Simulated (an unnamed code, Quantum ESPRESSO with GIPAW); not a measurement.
# Li3AlH6: from the crystal structure to its NMR spectrum

The task is to compute the NMR parameters of Li3AlH6 site by site.

Calculated with Quantum ESPRESSO with GIPAW 8.0dev (patched build); DFT, PBEsol, plane-wave PAW (pslibrary 1.0.0 recipes), scalar-relativistic, GIPAW; a patched development version of the program.

## (1) The structure

It takes space group R-3 (No. 148, trigonal). The conventional cell has a = 8.071 Å, b = 8.071 Å, c = 9.513 Å, α = 90.00°, β = 90.00°, γ = 120.00°. Al has 6 H at 1.76 Å nearest. Nearest to Li lie 6 H at 1.91 to 2.09 Å. Nearest to H lie 1 Al at 1.76 Å and 3 Li at 1.95 to 2.05 Å. Nearest to H lie 1 Al at 1.76 Å and 3 Li at 1.91 to 2.09 Å. Farther neighbours are not listed.

The cell is an entry of the Crystallography Open Database; it need not be the form that is stable at ambient conditions.

This structure had its atoms relaxed beforehand (DFT, PBEsol-D3(BJ), plane-wave PAW, default files (PAW set soft_2), scalar-relativistic, the unnamed code), starting from the database entry, since shieldings follow bond lengths closely.

## (2) Ground state

GIPAW is a response on top of the ground state, so the wavefunctions come first. Their errors pass straight into the induced current, hence the tight threshold. No empty states are asked for: the response is solved without them. The mesh has a spacing of 0.38 Å⁻¹ at most. The PAW files were made with ld1.x from the pslibrary 1.0.0 recipes, with GIPAW reconstruction switched on.

scf.in reads:

```
&control
  calculation = 'scf'
  prefix = 'x'
  outdir = './tmp/'
  pseudo_dir = './'
/
&system
  ibrav = 0
  nat = 20
  ntyp = 3
  ecutwfc = 55
  ecutrho = 330
  nbnd = 18
/
&electrons
  conv_thr = 1.0d-10
  mixing_beta = 0.7
  electron_maxstep = 100
/
ATOMIC_SPECIES
  Al 26.982 Al.pbesol-n-kjpaw_psl.1.0.0-gipaw.UPF
  Li 6.940 Li.pbesol-sl-kjpaw_psl.1.0.0-gipaw.UPF
  H 1.008 H.pbesol-kjpaw_psl.1.0.0-gipaw.UPF
CELL_PARAMETERS angstrom
  4.03558500 2.32994609 3.17100000
  -4.03558500 2.32994609 3.17100000
  0.00000000 -4.65989217 3.17100000
ATOMIC_POSITIONS crystal
  Al 0.00000000 0.00000000 0.00000000
  Al 0.50000000 0.50000000 0.50000000
  Li 0.43810624 0.93144590 0.75112952
  Li 0.93144590 0.75112952 0.43810624
  Li 0.75112952 0.43810624 0.93144590
  Li 0.56189376 0.06855410 0.24887048
  Li 0.06855410 0.24887048 0.56189376
  Li 0.24887048 0.56189376 0.06855410
  H 0.58884303 0.79545086 0.45169286
  H 0.79545086 0.45169286 0.58884303
  H 0.45169286 0.58884303 0.79545086
  H 0.41115697 0.20454914 0.54830714
  H 0.20454914 0.54830714 0.41115697
  H 0.54830714 0.41115697 0.20454914
  H 0.92743154 0.70457257 0.06844249
  H 0.70457257 0.06844249 0.92743154
  H 0.06844249 0.92743154 0.70457257
  H 0.07256846 0.29542743 0.93155751
  H 0.29542743 0.93155751 0.07256846
  H 0.93155751 0.07256846 0.29542743
K_POINTS automatic
  3 3 3 0 0 0
```

Launch:

```
mpirun -np 8 pw.x -nk 8 -in scf.in > scf.out
```

What it wrote:

```text
using ibrav=0 with symmetry is DISCOURAGED, use correct ibrav instead

     suboptimal parallelization: some nodes have no k-points

     bravais-lattice index     =            0
     lattice parameter (alat)  =      10.6514  a.u.
     unit-cell volume          =    1207.2479 (a.u.)^3
     number of atoms/cell      =           20
     number of atomic types    =            3
     number of electrons       =        36.00
     number of Kohn-Sham states=           18
     kinetic-energy cutoff     =      55.0000  Ry
     charge density cutoff     =     330.0000  Ry
     scf convergence threshold =      1.0E-10
     mixing beta               =       0.7000
     number of iterations used =            8  plain     mixing
     Exchange-correlation= SLA-PW-PSX-PSC
                           (   1   4  10   8   0   0   0)
[...]
Al                3.00    26.98200     Al( 1.00)
     Li                3.00     6.94000     Li( 1.00)
     H                 1.00     1.00800     H ( 1.00)

      6 Sym. Ops., with inversion, found
[...]
number of k points=     6
[...]
Dense  grid:   122165 G-vectors     FFT dimensions: (  64,  64,  64)

     Smooth grid:    66347 G-vectors     FFT dimensions: (  54,  54,  54)

     Initial potential from superposition of free atoms

     starting charge      35.9667, renormalised to      36.0000
     Starting wfcs are   50 randomized atomic wfcs

     Self-consistent Calculation

     iteration #  1     ecut=    55.00 Ry     beta= 0.70
     Davidson diagonalization with overlap
     ethr =  1.00E-02,  avg # of iterations =  2.0

     total energy              =    -180.65067342 Ry
     estimated scf accuracy    <       0.71743829 Ry

     iteration #  2     ecut=    55.00 Ry     beta= 0.70
     Davidson diagonalization with overlap
     ethr =  1.99E-03,  avg # of iterations =  2.5

     total energy              =    -180.73301603 Ry
     estimated scf accuracy    <       0.00757976 Ry

     iteration #  3     ecut=    55.00 Ry     beta= 0.70
     Davidson diagonalization with overlap
     ethr =  2.11E-05,  avg # of iterations =  8.3

     total energy              =    -180.75915885 Ry
     estimated scf accuracy    <       0.00241240 Ry

[...]
total energy              =    -180.75933657 Ry
[...]
iteration # 10     ecut=    55.00 Ry     beta= 0.70
     Davidson diagonalization with overlap
     ethr =  2.11E-11,  avg # of iterations =  8.0

     total energy              =    -180.75933658 Ry
     estimated scf accuracy    <          1.5E-09 Ry

     iteration # 11     ecut=    55.00 Ry     beta= 0.70
     Davidson diagonalization with overlap
     ethr =  4.13E-12,  avg # of iterations =  3.2

     End of self-consistent calculation
     [one-electron energies left out]

!    total energy              =    -180.75933659 Ry
     total all-electron energy =     -1073.115589 Ry
     estimated scf accuracy    <          2.0E-11 Ry

     The total energy is the sum of the following terms:
     one-electron contribution =     -53.09923155 Ry
     hartree contribution      =      26.04586761 Ry
     xc contribution           =     -34.64155921 Ry
     ewald contribution        =     -52.28641656 Ry
     one-center paw contrib.   =     -66.77799687 Ry

     convergence has been achieved in  11 iterations
[...]
JOB DONE.
```

Elapsed: 12 s, on 8 MPI ranks of Arm Neoverse V2, shared host; peak memory 1.4 GiB; 95 s of CPU time.

It converged in 11 cycles to an estimated accuracy of 2e-11 Ry, on 6 irreducible k-points.

## (3) Magnetic response

A uniform field breaks periodicity, so gipaw.x applies it as a wave of small q and takes the limit. It solves for the first-order states, builds the induced current and gets the field at each nucleus by Biot–Savart; the PAW spheres add what the smooth waves miss near the nuclei. pawproj makes the reconstruction use the PAW data sets' own projectors.

nmr.in reads:

```
&inputgipaw
  job = 'nmr'
  prefix = 'x'
  tmp_dir = './tmp/'
  restart_mode = 'from_scratch'
  verbosity = 'low'
  q_gipaw = 0.01
  spline_ps = .true.
  conv_threshold = 1.0d-14
  use_nmr_macroscopic_shape = .false.
  pawproj(1) = .true.
  pawproj(2) = .true.
  pawproj(3) = .true.
/
```

Launch:

```
mpirun -np 8 gipaw.x -in nmr.in > nmr.out
```

What it wrote:

```text
[banner, memory and clock lines left out]
[a note of our patched build left out]

     Parallelizing q-star over 1 images

     IMPORTANT: XC functional enforced from input :
     Exchange-correlation= PBESOL
                           (   1   4  10   8   0   0   0)
     Any further DFT definition will be discarded
     Please, verify this is what you really want

[...]
projs nearly linearly dependent: l=0  n1,n2= 1, 2  s=  0.99970544
[...]
WARNING: some symmetry operations do not permute x, y and z, so the susceptibility and the shape term are
     wrong: all shieldings move alike (in wurtzite BN nosym gave 13 and 6 ppm more at 3 and 6 points an axis).
     Run pw.x with nosym, and raise the mesh until the susceptibility stays

     alpha_pv=     87.7366 eV

     spline_ps is .false., expect some extrapolation errors

     q-space interpolation up to    66.00 Rydberg

     GIPAW job: nmr
     NMR macroscopic correction: no
[...]
Computing the magnetic susceptibility     isolve=0    ethr=  0.1000E-13
     Starting from scratch
     k-point #    1 of     6      pool #  1    cpu time:       0.7
[...]
End of magnetic susceptibility calculation

     f-sum rule (1st term):
           -29.1277         -0.0010          0.0000
             0.0010        -29.1277          0.0000
            -0.0000          0.0000        -29.1169

     f-sum rule (2nd term):
             0.1099         -0.0000          0.0000
             0.0000          0.1099         -0.0000
            -0.0000         -0.0000          0.1058

     f-sum rule (should be   -29.0008):
           -29.0178         -0.0010          0.0000
             0.0010        -29.0178          0.0000
            -0.0000          0.0000        -29.0111

[... susceptibilities left out ...]
     Contributions to the NMR chemical shifts: -------------------------------

     Macroscopic shape contribution in ppm:                    0.00
             0.0000          0.0000          0.0000
             0.0000          0.0000          0.0000
             0.0000          0.0000          0.0000

     Core contribution in ppm:

     Atom  1  Al  pos: (  0.000000  0.000000  0.000000)  core sigma:         765.91
     Atom  2  Al  pos: (  0.000000  0.000000  0.843879)  core sigma:         765.91
     Atom  3  Li  pos: ( -0.353220 -0.054857  1.193065)  core sigma:           0.00
     Atom  4  Li  pos: (  0.129102  0.333326  1.193065)  core sigma:           0.00
     Atom  5  Li  pos: (  0.224117 -0.278469  1.193065)  core sigma:           0.00
     Atom  6  Li  pos: (  0.353220  0.054857  0.494692)  core sigma:           0.00
     Atom  7  Li  pos: ( -0.129102 -0.333326  0.494692)  core sigma:           0.00
     Atom  8  Li  pos: ( -0.224117  0.278469  0.494692)  core sigma:           0.00
     Atom  9  H   pos: ( -0.147926  0.198793  1.032900)  core sigma:           0.00
     Atom 10  H   pos: (  0.246123  0.028712  1.032900)  core sigma:           0.00
     Atom 11  H   pos: ( -0.098196 -0.227504  1.032900)  core sigma:           0.00
     Atom 12  H   pos: (  0.147926 -0.198793  0.654857)  core sigma:           0.00
     Atom 13  H   pos: ( -0.246123 -0.028712  0.654857)  core sigma:           0.00
     Atom 14  H   pos: (  0.098196  0.227504  0.654857)  core sigma:           0.00
     Atom 15  H   pos: (  0.159562  0.618037  0.956647)  core sigma:           0.00
     Atom 16  H   pos: (  0.455454 -0.447203  0.956647)  core sigma:           0.00
     Atom 17  H   pos: ( -0.615016 -0.170834  0.956647)  core sigma:           0.00
     Atom 18  H   pos: ( -0.159562 -0.618037  0.731110)  core sigma:           0.00
     Atom 19  H   pos: ( -0.455454  0.447203  0.731110)  core sigma:           0.00
     Atom 20  H   pos: (  0.615016  0.170834  0.731110)  core sigma:           0.00

     Bare contribution in ppm:

     Atom  1  Al  pos: (  0.000000  0.000000  0.000000)  bare sigma:         -12.92
[...]
Atom  2  Al  pos: (  0.000000  0.000000  0.843879)  bare sigma:         -13.43
[...]
Atom  3  Li  pos: ( -0.353220 -0.054857  1.193065)  bare sigma:          18.95
[...]
Atom  4  Li  pos: (  0.129102  0.333326  1.193065)  bare sigma:          18.95
[...]
Atom  5  Li  pos: (  0.224117 -0.278469  1.193065)  bare sigma:          18.95
[...]
Atom  6  Li  pos: (  0.353220  0.054857  0.494692)  bare sigma:          18.95
[...]
Atom  7  Li  pos: ( -0.129102 -0.333326  0.494692)  bare sigma:          18.95
[...]
Atom  8  Li  pos: ( -0.224117  0.278469  0.494692)  bare sigma:          18.95
[...]
Atom  9  H   pos: ( -0.147926  0.198793  1.032900)  bare sigma:          20.99
[...]
Atom 10  H   pos: (  0.246123  0.028712  1.032900)  bare sigma:          20.99
[...]
Atom 11  H   pos: ( -0.098196 -0.227504  1.032900)  bare sigma:          20.99
[...]
Atom 12  H   pos: (  0.147926 -0.198793  0.654857)  bare sigma:          20.99
[...]
Atom 13  H   pos: ( -0.246123 -0.028712  0.654857)  bare sigma:          20.99
[...]
Atom 15  H   pos: (  0.159562  0.618037  0.956647)  para_oo sigma:           0.00
[...]
Atom 16  H   pos: (  0.455454 -0.447203  0.956647)  para_oo sigma:           0.00
[...]
Atom 17  H   pos: ( -0.615016 -0.170834  0.956647)  para_oo sigma:           0.00
[...]
Atom 18  H   pos: ( -0.159562 -0.618037  0.731110)  para_oo sigma:           0.00
[...]
Atom 19  H   pos: ( -0.455454  0.447203  0.731110)  para_oo sigma:           0.00
[...]
Atom 20  H   pos: (  0.615016  0.170834  0.731110)  para_oo sigma:           0.00
[...]
Paramagnetic US L_R Q_R contribution in ppm:

     Atom  1  Al  pos: (  0.000000  0.000000  0.000000)  para_lq sigma:           6.83
[...]
Atom  2  Al  pos: (  0.000000  0.000000  0.843879)  para_lq sigma:           6.91
[...]
Atom  3  Li  pos: ( -0.353220 -0.054857  1.193065)  para_lq sigma:          -0.12
[...]
Atom  4  Li  pos: (  0.129102  0.333326  1.193065)  para_lq sigma:          -0.12
[...]
Atom  5  Li  pos: (  0.224117 -0.278469  1.193065)  para_lq sigma:          -0.12
[...]
Atom  6  Li  pos: (  0.353220  0.054857  0.494692)  para_lq sigma:          -0.12
[...]
Atom  7  Li  pos: ( -0.129102 -0.333326  0.494692)  para_lq sigma:          -0.12
[...]
Atom  8  Li  pos: ( -0.224117  0.278469  0.494692)  para_lq sigma:          -0.12
[...]
Atom  9  H   pos: ( -0.147926  0.198793  1.032900)  para_lq sigma:           0.00
[...]
Atom 10  H   pos: (  0.246123  0.028712  1.032900)  para_lq sigma:           0.00
[...]
Atom 11  H   pos: ( -0.098196 -0.227504  1.032900)  para_lq sigma:           0.00
[...]
Atom 12  H   pos: (  0.147926 -0.198793  0.654857)  para_lq sigma:           0.00
[...]
Atom 13  H   pos: ( -0.246123 -0.028712  0.654857)  para_lq sigma:           0.00
[...]
Atom 14  H   pos: (  0.098196  0.227504  0.654857)  para_lq sigma:           0.00
[...]
Atom 15  H   pos: (  0.159562  0.618037  0.956647)  para_lq sigma:           0.00
[...]
Atom 16  H   pos: (  0.455454 -0.447203  0.956647)  para_lq sigma:           0.00
[...]
Atom 17  H   pos: ( -0.615016 -0.170834  0.956647)  para_lq sigma:           0.00
[...]
Atom 18  H   pos: ( -0.159562 -0.618037  0.731110)  para_lq sigma:           0.00
[...]
Atom 19  H   pos: ( -0.455454  0.447203  0.731110)  para_lq sigma:           0.00
[...]
Atom 20  H   pos: (  0.615016  0.170834  0.731110)  para_lq sigma:           0.00
[...]
Total NMR chemical shifts in ppm: ---------------------------------------
     (adopting the Simpson convention for anisotropy and asymmetry)-----------

     Atom  1  Al  pos: (  0.000000  0.000000  0.000000)  Total sigma:         602.43
           600.7946         -0.4265          0.0000
             0.4265        600.7946          0.0000
             0.0000          0.0000        605.7096

     Al      1    anisotropy:      4.91    eta:    0.0000
[...]
Atom  2  Al  pos: (  0.000000  0.000000  0.843879)  Total sigma:         603.90
           606.4928          2.2900         -0.0000
            -2.2900        606.4928          0.0000
             0.0000          0.0000        598.7215

     Al      2    anisotropy:     -7.77    eta:    0.0000
[...]
Atom  3  Li  pos: ( -0.353220 -0.054857  1.193065)  Total sigma:          87.39
            87.5668         -0.7276          1.1957
            -0.7245         86.8673          0.1615
            -0.6069          0.5328         87.7433

     Li      3    anisotropy:     -1.68    eta:    0.1681
[...]
Atom  4  Li  pos: (  0.129102  0.333326  1.193065)  Total sigma:          87.39
[... its tensor is left out ...]
     Atom  5  Li  pos: (  0.224117 -0.278469  1.193065)  Total sigma:          87.39
[... its tensor is left out ...]
     Atom  6  Li  pos: (  0.353220  0.054857  0.494692)  Total sigma:          87.39
[... its tensor is left out ...]
     Atom  7  Li  pos: ( -0.129102 -0.333326  0.494692)  Total sigma:          87.39
[... its tensor is left out ...]
     Atom  8  Li  pos: ( -0.224117  0.278469  0.494692)  Total sigma:          87.39
[... its tensor is left out ...]
     Atom  9  H   pos: ( -0.147926  0.198793  1.032900)  Total sigma:          21.97
            21.8306         -0.6649          0.0478
            -0.5796         21.9318          0.3492
            -0.4622          0.8363         22.1473

     H       9    anisotropy:      1.46    eta:    0.6413
[...]
Atom 10  H   pos: (  0.246123  0.028712  1.032900)  Total sigma:          21.97
[... its tensor is left out ...]
     Atom 11  H   pos: ( -0.098196 -0.227504  1.032900)  Total sigma:          21.97
[... its tensor is left out ...]
     Atom 12  H   pos: (  0.147926 -0.198793  0.654857)  Total sigma:          21.97
[... its tensor is left out ...]
     Atom 13  H   pos: ( -0.246123 -0.028712  0.654857)  Total sigma:          21.97
[... its tensor is left out ...]
     Atom 14  H   pos: (  0.098196  0.227504  0.654857)  Total sigma:          21.97
[... its tensor is left out ...]
     Atom 15  H   pos: (  0.159562  0.618037  0.956647)  Total sigma:          22.11
            22.6133         -0.5997         -0.5372
            -0.7404         22.0192          0.8505
            -0.3282          0.2709         21.6888

     H      15    anisotropy:      1.83    eta:    0.3791
[...]
Atom 16  H   pos: (  0.455454 -0.447203  0.956647)  Total sigma:          22.11
[... its tensor is left out ...]
     Atom 17  H   pos: ( -0.615016 -0.170834  0.956647)  Total sigma:          22.11
[... its tensor is left out ...]
     Atom 18  H   pos: ( -0.159562 -0.618037  0.731110)  Total sigma:          22.11
[... its tensor is left out ...]
     Atom 19  H   pos: ( -0.455454  0.447203  0.731110)  Total sigma:          22.11
[... its tensor is left out ...]
     Atom 20  H   pos: (  0.615016  0.170834  0.731110)  Total sigma:          22.11
[... its tensor is left out ...]
```

Elapsed: 1.8 min, on 8 MPI ranks; peak memory 0.9 GiB.

The f-sum rule is met to 0.017 of 29.0 (0.06 %). Converged shieldings require that this miss be small, but a small miss does not prove them. gipaw.x warns that with these symmetry operations the susceptibility and the shape term are unreliable; the other terms are not touched.

From the symmetric part of each tensor, with principal values σ11 ≤ σ22 ≤ σ33: σ_iso is their mean, the span is σ33 − σ11 and the skew 3(σ_iso − σ22)/span. (gipaw.x prints an anisotropy in another convention.)

```csv
site,atom no.,atoms in cell,σ_iso (ppm),span (ppm),skew
Al(1),1,1,602.4,4.9,1.00
Al(2),2,1,603.9,7.8,-1.00
Li,3,6,87.39,1.77,-0.79
H(1),9,6,21.97,1.77,0.30
H(2),15,6,22.11,2.06,0.55
```

The macroscopic shape term is switched off. For a spherical sample the valence susceptibility of this run would add about 2 ppm to every site, a rough estimate, since the susceptibility converges slowly and lacks part of the PAW terms, above all in hexagonal and trigonal cells. Differences within the crystal don't depend on it, but shieldings of different compounds can't be compared to better than a few ppm without it.

An axis of order three or more runs through Al(1) and Al(2), so two principal values coincide and the skew is ±1. In this run the largest span is that of Al(2) (site symmetry -3), with principal values 598.7, 606.5 and 606.5 ppm.

(Part 1 of 2 ends here.)

[Banner, clock, file and message-heading lines were taken out of the pw.x and gipaw.x logs.]

[Logs are printed without paths, hosts, clocks, repeated set-up lines and the standing remarks that a program may print on its own settings, such as how far it seeks lower states.]

[Hosts, paths, dates, database ids (printed as entryN), source tags and the programs' standing remarks are cut or masked in the printed files.]

[Where no reference line passes its bar on scatter, no shift is given, so a measured shift of this compound may stand uncompared.]
